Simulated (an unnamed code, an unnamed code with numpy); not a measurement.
# Carriers in BAs

How do electrons and holes move in BAs? Find the band edges, their curvature and the transport coefficients against doping.

Main program and level: unnamed code; DFT LDA, scalar-relativistic, plane waves, PAW.

**What experiment says.**

For BAs, zinc blende (CVT-grown opaque bulk crystals, 300 K), “Optical properties of cubic boron arsenide” (2019, arxiv:1911.04914) gives, by spectroscopic ellipsometry: band gap (direct gap from square of absorption coefficient, average of two …) about 4.12 eV [Extrapolated from square of absorption coefficient from ellipsometry; average of two …].

Report form: the programs' logs are mostly left out.

## (1) The starting structure

The structure is cubic, space group F-43m (No. 216). Conventional cell: a = 4.777 Å, b = 4.777 Å, c = 4.777 Å, α = 90.00°, β = 90.00°, γ = 90.00°. B has 4 As at 2.07 Å nearest. As has 4 B at 2.07 Å nearest. Farther neighbours are not listed.

## (2) A first look on a coarse mesh

A cheap first run: it tells metal from semiconductor and sets the mesh and the occupations of what follows.

File input.yaml:

```yaml
crystal:
  lattice:
    - [0.0, 2.3885, 2.3885]
    - [2.3885, 0.0, 2.3885]
    - [2.3885, 2.3885, 0.0]
  atoms:
    - { symbol: B, position: [0.0, 0.0, 0.0] }
    - { symbol: As, position: [0.75, 0.75, 0.75] }
kpoints:
  mp_grid: { grid: [6, 6, 6] }
hamiltonian:
  xc: lda
scf:
  occupations: { method: gaussian, width: 0.1 }
output:
  forces: true
  stress: true
  eigenvalues: true
```

The run is started by

```sh
$ dft run input.yaml --threads 16 --pin off --max-ram 61440MiB --backend cuda --events-out ev --progress --plain --runs-dir out
```

Elapsed: 1.7 s, on 1 × NVIDIA GB200 with 16 threads of Arm Neoverse V2, shared host; peak memory 1 GiB.

A gap read on the k-mesh alone can miss the band edges.

Numbers from this step:

- free energy: -4923.5003 eV
- pressure: -3.895 GPa
- energy per atom: -2461.7502 eV
- volume per atom: 13.63 Å³
- VBM k: 0, 0, 0
- CBM k: 0, 0.3333, 0.3333
- gap on the ground-state mesh: 1.228 eV
- direct gap on the ground-state mesh: 3.250 eV

The cell starts stretched (-3.9 GPa), and the mesh shows a gap of 1.23 eV.

## (3) Relaxing the structure

Gaps and masses hang on the geometry, which is therefore relaxed at this level first.

input.yaml, the sections that differ from step 2:

```yaml
kpoints:
  mp_grid: { grid: [10, 10, 10] }
scf:
  occupations: { method: gaussian, width: 0.02 }
relax:
  adjacent_minimum: "off"
  f_tol: 0.005
  max_steps: 80
  cell: { stress_tol: 0.05 }
# crystal, hamiltonian, output: as in step 2
```

Wall time 2.2 s (1 × NVIDIA GB200 with 16 threads); peak memory 1.1 GiB; 4.5 s of CPU time.

Step by step:

| step | energy less that of the first step (eV) | largest force component (eV/Å) | pressure (GPa) | volume (Å³) |
| --- | --- | --- | --- | --- |
| 1 | 0.0000 | 0.0000 | -3.93 | 27.25 |
| 2 | -0.0092 | 0.0000 | -1.09 | 26.69 |
| 3 | -0.0100 | 0.0000 | 0.05 | 26.49 |
| 4* | -0.0095 | 0.0000 | 0.03 | 26.49 |

Relaxation steps marked * repeat the geometry before them on a plane-wave basis chosen anew for their cell, so energy and pressure can jump there.

The run keeps the 24 symmetry operations that it works with, so distortions that break them were not tested.

```
conventional cell, symmetrised  before  after  change
                         a (Å)   4.777  4.732  -0.9 %
                         b (Å)   4.777  4.732  -0.9 %
                         c (Å)   4.777  4.732  -0.9 %
              volume (Å³/atom)   13.63  13.24  -2.8 %
```

The relaxed structure:

```xyz
2
Lattice="0.0000 2.3659 2.3659 2.3659 0.0000 2.3659 2.3659 2.3659 0.0000" Properties=species:S:1:pos:R:3 pbc="T T T"
B     0.0000    0.0000    0.0000
As    3.5489    3.5489    3.5489
```

Numbers from this step:

| Quantity | Value |
| --- | --- |
| free energy | -4923.5287 eV |
| pressure | 0.02968 GPa |
| energy per atom | -2461.7644 eV |
| volume per atom | 13.24 Å³ |
| CBM k | 0, 0.4, 0.4 |
| gap on the ground-state mesh | 1.104 eV |
| direct gap on the ground-state mesh | 3.290 eV |

The relaxation ends with a pressure of 0.03 GPa.

## (4) Tight relaxation

The runs that follow take small differences, which need a base closer to rest than an ordinary relaxation gives.

input.yaml, the sections that differ from step 3:

```yaml
crystal:
  lattice:
    - [0.0, 2.3659269888, 2.3659269888]
    - [2.3659269888, 0.0, 2.3659269888]
    - [2.3659269888, 2.3659269888, 0.0]
  atoms:
    - { symbol: B, position: [0.0, 0.0, 0.0] }
    - { symbol: As, position: [0.75, 0.75, 0.75] }
scf:
  occupations: { method: fixed }
relax:
  adjacent_minimum: "off"
  f_tol: 0.001
  max_steps: 60
  cell: { stress_tol: 0.01 }
# kpoints, hamiltonian, output: as in step 3
```

It took 3.3 s on 1 × NVIDIA GB200 with 16 threads; peak memory 1.1 GiB.

Little changed from the start: no atom moved by 0.005 Å and no cell edge by 0.1 %.

Numbers from this step:

```
pressure                     : 0.008635 GPa
volume per atom              : 13.25 Å³
gap on the ground-state mesh : 1.105 eV
```

## (5) Band mesh and path

A mesh of 18×18×18 points at fixed density shows where the extrema lie and feeds the interpolation.

File input.yaml:

```yaml
crystal:
  lattice:
    - [0.0, 2.3660399277, 2.3660399277]
    - [2.3660399277, 0.0, 2.3660399277]
    - [2.3660399277, 2.3660399277, 0.0]
  atoms:
    - { symbol: B, position: [0.0, 0.0, 0.0] }
    - { symbol: As, position: [0.75, 0.75, 0.75] }
kpoints:
  mp_grid: { grid: [10, 10, 10] }
  band_path:
    path:
      - [[0.0, 0.0, 0.0], [0.5, 0.0, 0.5], [0.5, 0.25, 0.75], [0.375, 0.375, 0.75], [0.0, 0.0, 0.0], [0.5, 0.5, 0.5], [0.625, 0.25, 0.625], [0.5, 0.25, 0.75], [0.5, 0.5, 0.5], [0.375, 0.375, 0.75]]
      - [[0.625, 0.25, 0.625], [0.5, 0.0, 0.5]]
    npoints: 8
hamiltonian:
  xc: lda
scf:
  occupations: { method: gaussian, width: 0.01 }
  n_extra_bands: 8
output:
  eigenvalues: true
  boltztrap: { nscf_kmesh: [18, 18, 18] }
checkpoint:
  read: start.run
  write: ck
  compress: false
  write_wavefunctions: false
  write_every: 100000
```

It took 1.7 s on 1 × NVIDIA GB200 with 16 threads; peak memory 1 GiB.

The electronic bands at the labelled points (eV, zero at the Fermi level of the run; v1 is the highest filled band, c1 the lowest empty one):

```csv
point,v3,v2,v1,c1,c2,c3,c4
Γ,-0.55,-0.55,-0.55,2.74,2.74,2.74,4.46
halfway,-4.63,-3.33,-3.33,1.05,3.98,6.94,6.94
X,-9.12,-4.74,-4.74,0.76,0.85,10.98,10.98
halfway,-8.90,-5.51,-5.40,2.32,2.38,9.29,9.54
W,-8.60,-6.22,-5.92,4.66,5.46,6.22,6.68
halfway,-8.66,-6.55,-4.99,2.78,5.09,7.57,8.09
K,-8.72,-6.70,-4.13,1.43,5.00,8.79,9.35
halfway,-5.73,-4.44,-1.71,3.50,4.39,5.30,6.51
Γ,-0.55,-0.55,-0.55,2.74,2.74,2.74,4.46
halfway,-5.56,-1.73,-1.73,2.63,4.14,4.14,7.46
L,-9.50,-2.42,-2.42,2.29,4.25,4.25,8.23
halfway,-9.08,-4.87,-3.19,2.48,5.43,5.98,8.39
U,-8.72,-6.70,-4.13,1.43,5.00,8.79,9.35
halfway,-8.66,-6.55,-4.99,2.78,5.09,7.57,8.09
W,-8.60,-6.22,-5.92,4.66,5.46,6.22,6.68
halfway,-8.96,-5.20,-3.71,3.42,4.26,7.00,8.59
L,-9.50,-2.42,-2.42,2.29,4.25,4.25,8.23
halfway,-9.08,-4.87,-3.19,2.48,5.43,5.98,8.39
K,-8.72,-6.70,-4.13,1.43,5.00,8.79,9.35
jump to U,-8.72,-6.70,-4.13,1.43,5.00,8.79,9.35
halfway,-9.01,-5.61,-4.58,0.96,2.20,10.29,10.40
X,-9.12,-4.74,-4.74,0.76,0.85,10.98,10.98
```

On this path the gap is indirect, 1.12 eV, with the valence top at Γ and the conduction bottom between Γ and X. The least direct gap is 3.29 eV.

## (6) Search between mesh points

An extremum need not lie on a mesh point. Small steps around each candidate give slope and curvature, and a Newton step moves towards the true extremum.

input.yaml, the sections that differ from step 5:

```yaml
kpoints:
  mp_grid: { grid: [10, 10, 10] }
output:
  eigenvalues: true
  eigenstates:
    kpoints:
      - [0.0, 0.388888889, 0.388888889]
      - [0.0, 0.41294515, 0.41294515]
      - [0.024056261, 0.388888889, 0.41294515]
      - [0.024056261, 0.41294515, 0.388888889]
      - [0.017010345, 0.405899234, 0.42290958]
      - [-0.017010345, 0.405899234, 0.388888889]
      - [0.017010345, 0.42290958, 0.405899234]
      - [-0.017010345, 0.388888889, 0.405899234]
      - [0.034020691, 0.405899234, 0.405899234]
      - [0.0, 0.371878543, 0.405899234]
      - [0.0, 0.364832628, 0.364832628]
      - [-0.024056261, 0.388888889, 0.364832628]
      - [-0.024056261, 0.364832628, 0.388888889]
      - [-0.017010345, 0.371878543, 0.354868198]
      - [0.017010345, 0.371878543, 0.388888889]
      - [-0.017010345, 0.354868198, 0.371878543]
      - [0.017010345, 0.388888889, 0.371878543]
      - [-0.034020691, 0.371878543, 0.371878543]
      - [0.0, 0.405899234, 0.371878543]
# crystal, hamiltonian, scf, checkpoint: as in step 5
```

The job ended after 1.8 s (1 × NVIDIA GB200 with 16 threads; peak memory 1 GiB; 2.1 s of CPU time).

## (7) Locating the extrema

input.yaml, the sections that differ from step 6:

```yaml
output:
  eigenvalues: true
  eigenstates:
    kpoints:
      - [0.0, 0.400948072, 0.400948072]
      - [0.0, 0.408966826, 0.408966826]
      - [0.008018754, 0.400948072, 0.408966826]
      - [0.008018754, 0.408966826, 0.400948072]
      - [0.005670115, 0.406618187, 0.412288302]
      - [-0.005670115, 0.406618187, 0.400948072]
      - [0.005670115, 0.412288302, 0.406618187]
      - [-0.005670115, 0.400948072, 0.406618187]
      - [0.01134023, 0.406618187, 0.406618187]
      - [0.0, 0.395277957, 0.406618187]
      - [0.0, 0.392929318, 0.392929318]
      - [-0.008018754, 0.400948072, 0.392929318]
      - [-0.008018754, 0.392929318, 0.400948072]
      - [-0.005670115, 0.395277957, 0.389607842]
      - [0.005670115, 0.395277957, 0.400948072]
      - [-0.005670115, 0.389607842, 0.395277957]
      - [0.005670115, 0.400948072, 0.395277957]
      - [-0.01134023, 0.395277957, 0.395277957]
      - [0.0, 0.406618187, 0.395277957]
# crystal, kpoints, hamiltonian, scf, checkpoint: as in step 6
```

Wall time 1.4 s (1 × NVIDIA GB200 with 16 threads); peak memory 1 GiB; 2 s of CPU time.

## (8) Curvature at the band edges

The curvature is taken from levels at small steps around each extremum, in 13 directions and at two step lengths.

input.yaml, the sections that differ from step 7:

```yaml
output:
  eigenvalues: true
  eigenstates:
    kpoints:
      - [0.0, 0.401475908, 0.401475908]
      - [0.0, 0.404488443, 0.404488443]
      - [0.003012536, 0.401475908, 0.404488443]
      - [0.003012536, 0.404488443, 0.401475908]
      - [0.002130184, 0.403606092, 0.405736277]
      - [-0.002130184, 0.403606092, 0.401475908]
      - [0.002130184, 0.405736277, 0.403606092]
      - [-0.002130184, 0.401475908, 0.403606092]
      [... 98 more points cut here ...]
# crystal, kpoints, hamiltonian, scf, checkpoint: as in step 7
```

The job ended after 2.1 s (1 × NVIDIA GB200 with 16 threads; peak memory 1 GiB).

Numbers from this step:

| Item | Value |
| --- | --- |
| gap | 1.105 eV |
| least direct gap at the extrema | 3.290 eV |

Principal masses from central differences at 0.008 and 0.03 1/Å; none where several bands meet, where no mass tensor could be fitted or where the gap at the point is too small for a parabola. Band extrema:

| band | point | k1 | k2 | k3 | valleys in the zone | degeneracy | E - E_VBM (eV) | direct gap there (eV) | m1 (m_e) | m2 (m_e) | m3 (m_e) | DOS mass of one valley (m_e) | conductivity mass (m_e) | non-parabolicity (1/eV) |
| --- | --- | --- | --- | --- | --- | --- | --- | --- | --- | --- | --- | --- | --- | --- |
| conduction | (0,0.4,0.4) | 0 | 0.4015 | 0.4015 | 6 | 1 | 1.105 | 5.068 | 0.213 | 0.213 | 1.1 | 0.369 | 0.291 | - |
| valence | (0,0,0) | 0 | 0 | 0 | 1 | 3 | 0 | 3.29 | - | - | - | - | - | - |

Cartesian directions of the cell. Directional masses, by row:

```csv
band,point,branch from the edge,offset from the edge (eV),m along 100 (m_e),m along 010 (m_e),m along 001 (m_e),m along 110 (m_e),m along 101 (m_e),m along 011 (m_e),m along 111 (m_e)
conduction,"(0,0.4,0.4)",1,0,1.1,0.213,0.213,0.357,0.357,0.213,0.291
valence,"(0,0,0)",1,0,0.238,0.238,0.238,1.91,1.91,1.91,0.553
valence,"(0,0,0)",2,0,0.229,0.229,0.229,0.229,0.229,0.229,0.553
valence,"(0,0,0)",3,0,0.229,0.229,0.229,0.124,0.124,0.124,0.107
```

The refined gap is 1.105 eV, within a few meV of the value on the ground-state mesh. The valence top is threefold here, which spin–orbit coupling would split.

## (9) Transport from the interpolated bands

The bands are interpolated by star functions and summed on a fine mesh. With rigid bands and one relaxation time τ, the Seebeck coefficient is free of τ and the conductivities scale with it.

This step: DFT LDA, scalar-relativistic, plane waves, PAW (unnamed code with numpy post-processing).

Numbers from this step:

```
hole density-of-states mass at 300 K     : 0.754 m_e, all valleys
electron density-of-states mass at 300 K : 1.2 m_e, all valleys; rough where light
gap used                                 : 1.105 eV
```

Rigid bands, constant relaxation time; rows that the mesh does not resolve are left out; x, y and z agree. Transport, by row, the first 40 of 47 rows:

```csv
T (K),"doping (cm^-3, + holes)",mu - E_VBM (eV),S x (uV/K),sigma/tau x (1/(Ω m s)),kappa_e/tau x (W/(m K s)),S² sigma/tau x (W/(m K² s)),"R_H, B along z (cm³/C)",Lorenz number (1e-8 V²/K²),conductivity mass (m_e),minority/majority carriers,mean S with tau ~ 1/DOS (uV/K)
300,-1.00e21,1.371,-40.9,7.53e19,5.46e14,1.26e11,-0.00452,2.41,0.374,1.50e-25,-15.3
300,-3.00e20,1.23,-80.8,2.56e19,1.70e14,1.67e11,-0.0174,2.21,0.33,1.20e-22,-48.6
300,-1.00e20,1.159,-141.8,8.97e18,5.54e13,1.80e11,-0.0538,2.06,0.314,5.60e-21,-97.9
300,-3.00e19,1.11,-228.9,2.76e18,1.61e13,1.44e11,-0.181,1.95,0.307,1.20e-19,-176.6
300,-1.00e19,1.076,-318,9.26e17,5.30e12,9.36e10,-0.546,1.91,0.304,1.40e-18,-262.8
300,-3.00e18,1.043,-419.6,2.79e17,1.58e12,4.91e10,-1.82,1.89,0.303,1.60e-17,-363.4
300,-1.00e18,1.014,-513.7,9.30e16,5.27e11,2.45e10,-5.47,1.89,0.303,1.50e-16,-457.1
300,-1.00e17,0.9546,-711.9,9.30e15,5.26e10,4.71e9,-54.7,1.89,0.303,1.50e-14,-655.1
300,1.00e17,0.1318,672.8,9.38e15,6.82e10,4.25e9,63.7,2.42,0.3,1.50e-14,598.3
300,1.00e18,0.0717,475,9.41e16,6.86e11,2.12e10,6.36,2.43,0.3,1.50e-16,399.9
300,3.00e18,0.0421,381.5,2.84e17,2.08e12,4.13e10,2.11,2.44,0.298,1.60e-17,305.4
300,1.00e19,0.0067,282.6,9.64e17,7.16e12,7.70e10,0.619,2.48,0.292,1.20e-18,202.8
300,1.00e20,-0.0882,139.2,1.01e19,6.76e13,1.95e11,0.0545,2.24,0.28,3.00e-21,57.2
300,3.00e20,-0.1591,77.6,2.92e19,1.83e14,1.75e11,0.0166,2.09,0.29,6.50e-23,60
300,1.00e21,-0.3331,29.3,8.67e19,6.18e14,7.43e10,0.00466,2.37,0.325,2.30e-26,17.7
600,-1.00e21,1.359,-83.1,7.45e19,1.04e15,5.14e11,-0.00442,2.33,0.378,2.20e-13,-40.6
600,-3.00e20,1.21,-144.8,2.46e19,3.07e14,5.16e11,-0.0168,2.08,0.344,1.30e-11,-95.5
600,-1.00e20,1.122,-223.3,8.51e18,1.00e14,4.25e11,-0.0521,1.96,0.331,2.10e-10,-168.6
600,-3.00e19,1.048,-320.5,2.59e18,2.97e13,2.66e11,-0.175,1.91,0.326,2.90e-9,-262.7
600,-1.00e19,0.988,-413.2,8.68e17,9.87e12,1.48e11,-0.528,1.89,0.325,2.80e-8,-354.3
600,-3.00e18,0.9245,-516.2,2.61e17,2.96e12,6.95e10,-1.76,1.89,0.324,3.20e-7,-457
600,-1.00e18,0.8674,-610.6,8.70e16,9.86e11,3.24e10,-5.29,1.89,0.324,2.90e-6,-551.3
600,-1.00e17,0.7482,-808.2,8.71e15,1.08e11,5.69e9,-52.8,2.06,0.324,2.90e-4,-748.5
600,1.00e17,0.3274,790.5,9.70e15,1.22e11,6.06e9,54.9,2.1,0.29,2.90e-4,701.5
600,1.00e18,0.2081,592.9,9.70e16,1.14e12,3.41e10,5.49,1.96,0.29,2.90e-6,503.7
600,3.00e18,0.1508,498.6,2.91e17,3.42e12,7.24e10,1.83,1.96,0.29,3.20e-7,409.7
600,1.00e19,0.0867,396.2,9.71e17,1.14e13,1.52e11,0.546,1.95,0.29,2.80e-8,308.4
600,3.00e19,0.025,305.1,2.92e18,3.37e13,2.72e11,0.18,1.92,0.29,2.80e-9,220.9
600,1.00e20,-0.0522,210.7,9.68e18,1.08e14,4.30e11,0.0521,1.86,0.291,1.90e-10,141.9
600,3.00e20,-0.145,130,2.83e19,3.20e14,4.78e11,0.0165,1.89,0.299,1.10e-11,94.8
600,1.00e21,-0.3271,59,8.54e19,1.15e15,2.98e11,0.00475,2.24,0.33,9.30e-14,36.4
900,-1.00e21,1.341,-120.6,7.36e19,1.48e15,1.07e12,-0.00431,2.24,0.383,3.70e-9,-69.7
900,-3.00e20,1.176,-195.1,2.36e19,4.42e14,8.99e11,-0.016,2.08,0.358,1.00e-7,-136.4
900,-1.00e20,1.067,-279.5,8.09e18,1.46e14,6.32e11,-0.0497,2,0.348,1.30e-6,-217.9
900,-3.00e19,0.9643,-379.3,2.45e18,4.35e13,3.53e11,-0.167,1.97,0.345,1.60e-5,-316.3
900,-1.00e19,0.8765,-472.6,8.20e17,1.48e13,1.83e11,-0.503,2.01,0.344,1.50e-4,-409
900,-3.00e18,0.7824,-572.9,2.47e17,5.53e12,8.11e10,-1.67,2.49,0.343,0.0017,-508.1
900,-1.00e18,0.6979,-641.9,8.47e16,4.96e12,3.49e10,-4.71,6.51,0.338,0.015,-568.4
900,-1.00e17,0.5647,-244.5,2.27e16,1.34e13,1.36e9,-4.66,65.3,-,0.45,-82.4
900,1.00e17,0.5031,318.5,2.39e16,1.27e13,2.43e9,9.75,59,-,0.45,397.6
```

Mean of the diagonal. The Seebeck coefficient by p-type doping:

| p-type doping (cm^-3) | 300 K (μV/K) | 600 K (μV/K) | 900 K (μV/K) |
| --- | --- | --- | --- |
| 1.0e17 | 673 | 790 | 318 |
| 1.0e18 | 475 | 593 | 624 |
| 3.0e18 | 382 | 499 | 550 |
| 1.0e19 | 283 | 396 | 449 |
| 3.0e19 | - | 305 | 355 |
| 1.0e20 | 139 | 211 | 255 |
| 3.0e20 | 77.6 | 130 | 168 |
| 1.0e21 | 29.3 | 59 | 87.5 |

Density of states against energy, zero at the valence-band maximum; read off at these points:

```csv
energy (eV),density of states (states/eV/cell)
-1.40,0.449
-1.20,0.383
-1.00,0.26
-0.80,0.25
-0.60,0.198
-0.40,0.149
-0.20,0.113
0.00,0.005
0.20,0
0.40,0
0.60,0
0.80,0
1.00,0
1.20,0.0750
1.40,0.162
1.60,0.298
1.80,0.335
2.00,0.442
2.20,0.473
2.36,0.587
2.40,0.587
2.44,0.594
2.48,0.652
2.54,0.668
2.60,0.641
```

The hot, lightly doped rows show conduction by both carriers. Its onset is set by the gap, which a semilocal level does not get right.

Settings: bands on 18×18×18 points, 1247 star functions (5 a point), sums on 108×108×108; no shift of the gap.

The thermal density-of-states mass of electrons, 1.2 mₑ, agrees with 1.2 mₑ from the curvature and the valley count.

## (10) Outcome

* gap: 1.105 eV, indirect
* valence-band maximum: k = (0, 0, 0)
* conduction-band minimum: k = (0, 0.4, 0.4)
* electron masses (mₑ): 0.213, 0.213, 1.1
* electron valleys: 6
* hole masses along [100], from the top branch down (mₑ): 0.238, 0.229, 0.229
* hole masses along [111], from the top branch down (mₑ): 0.553, 0.553, 0.107
* Seebeck coefficient at 300 K, n-type 1e19 cm⁻³ (x, y, z): -318, -318, -318 µV/K
* Seebeck coefficient at 300 K, p-type 1e19 cm⁻³ (x, y, z): 283, 283, 283 µV/K

In words: BAs has an indirect gap of 1.10 eV at this level, from k = (0, 0, 0) to k = (0, 0.4, 0.4), with conductivity masses of 0.29 mₑ (from the curvature) for electrons and 0.3 mₑ (thermal average) for holes. The conduction valley is strongly anisotropic: its heaviest mass is 5.2 times its lightest. The valence top is 3-fold degenerate, so holes have several branches whose masses depend on direction. Spin–orbit coupling, left out here, would split a branch off, which lowers the hole density of states and the p-type Seebeck coefficient. At 1e20 cm⁻³ and 300 K the power factor over τ is about equal for electrons and holes. At low doping and high temperature, carriers excited across this gap cut the Seebeck coefficient and raise the Lorenz number. Between 1e17 and 1e18 cm⁻³ the Seebeck coefficient of holes falls by 198 µV/K, the (k/e) ln 10 = 198 µV/K a decade of a non-degenerate gas. At 300 K and 1e18 cm⁻³ the holes give a Lorenz number of 2.43e-8 V²/K², against 1.86e-8 for one parabolic band: non-parabolic or further bands raise it, and so does an edge that the interpolation resolves poorly, so the value is rough. Semilocal functionals usually give gaps that are too small, and light masses that are too light along with them. Spin–orbit coupling is left out, which can shift and split bands of the heavier elements.

Computed beside measured:

| quantity | measured | LDA |
| --- | --- | --- |
| band gap (direct gap) (eV) | 4.12 | 3.29 (-0.83 eV) |

Measured values from arxiv:1911.04914 (2019).

Verdict: The band gap is off by -0.83 eV: a clear miss. Local and semilocal functionals usually give gaps below the measured ones. An optical gap can lie under the band gap by the exciton's binding. Zero-point and thermal motion shift the measured gap.

[Launcher and loader lines and one remark on files are left out of these logs.]

[Logs are printed without paths, hosts, clocks, repeated set-up lines and the standing remarks that a program may print on its own settings, such as how far it seeks lower states.]

[Hosts, paths, dates, database ids (printed as entryN), source tags and the programs' standing remarks are cut or masked in the printed files.]
